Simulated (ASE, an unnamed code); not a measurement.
## TiSi2(101) slab (72 atoms): a reference run and its variants

The cell holds 72 atoms: 24 Ti and 48 Si. Cell: a = 8.236 Å, b = 9.768 Å, c = 24.411 Å, α = 90.0°, β = 90.0°, γ = 90.0°. It derives from TiSi2 (Fddd, COD entry). Fddd (COD entry) TiSi2 (cell 4.773, 8.236, 8.523, 90, 90, 90), (101) slab of 3 repeat layers, 1 x 1 surface cells, 14 Å of vacuum; atoms within 3.5 Å of the bottom held; every coordinate displaced by a Gaussian of 0.03 Å. Vacuum lies along c.

Geometry: as built.

Reference run: Kohn-Sham DFT, PBE, PAW (set soft_2), plane waves (unnamed code), cutoff 420 eV, k-mesh 2×2×1, gaussian smearing of 0.05 eV.

```
r.m.s. force component                           : 0.4155 eV/Å
spacing of highest filled and lowest empty level : 0.0108 eV
SCF cycles                                       : 11
time                                             : 4.4 min on 4 threads of AMD EPYC 7R43, shared host
```

The database entry behind the starting cell is an old determination (1939), so it need not match the best structure at ambient conditions.

**Question.** The same geometry is run again with each of these changes. How far do the results move, and how long does each run take?
- functional BLYP
- isolated slab (cell lengthened by the program)
- Γ point alone
- cutoff 300 eV
- cutoff 250 eV

Differences are against the plane-wave reference (Kohn-Sham DFT, PBE, PAW (set soft_2), plane waves), whose r.m.s. force component is 0.415 eV/Å. Energies are set beside the reference only for runs with its functional, potentials and electron count. Times are for 4 threads of AMD EPYC 7R43, shared host. The reference's time includes ELF and grids, which some other runs skip.

```
                                           run  Δ force, r.m.s. (meV/Å)  share of r.m.s. force (%)  Δ energy (meV/atom)  cycles     time  host memory (GiB)
                                     reference                        -                          -                    -      11  4.4 min                6.0
                               functional BLYP                     96.4                       23.2                    -      12  4.3 min                6.0
isolated slab (cell lengthened by the program)                    0.047                     0.0114              -5.0e-4      12  9.3 min                7.5
                                 Γ point alone                      172                       41.4                -33.9      15     55 s                2.2
                                 cutoff 300 eV                     7.79                       1.87                 52.6      12    2 min                6.5
                                 cutoff 250 eV                     27.5                       6.61                  378      13     96 s                5.8
```

The change to functional BLYP moves the forces by 96 meV/Å r.m.s. (23 %). Among numerical settings the force difference runs from 7.8 meV/Å (cutoff 300 eV) to 172 meV/Å (Γ point alone). 

[Logs are printed without paths, hosts, clocks, repeated set-up lines and the standing remarks that a program may print on its own settings, such as how far it seeks lower states.]

[Hosts, paths, dates, database ids (printed as entryN), source tags and the programs' standing remarks are cut or masked in the printed files.]
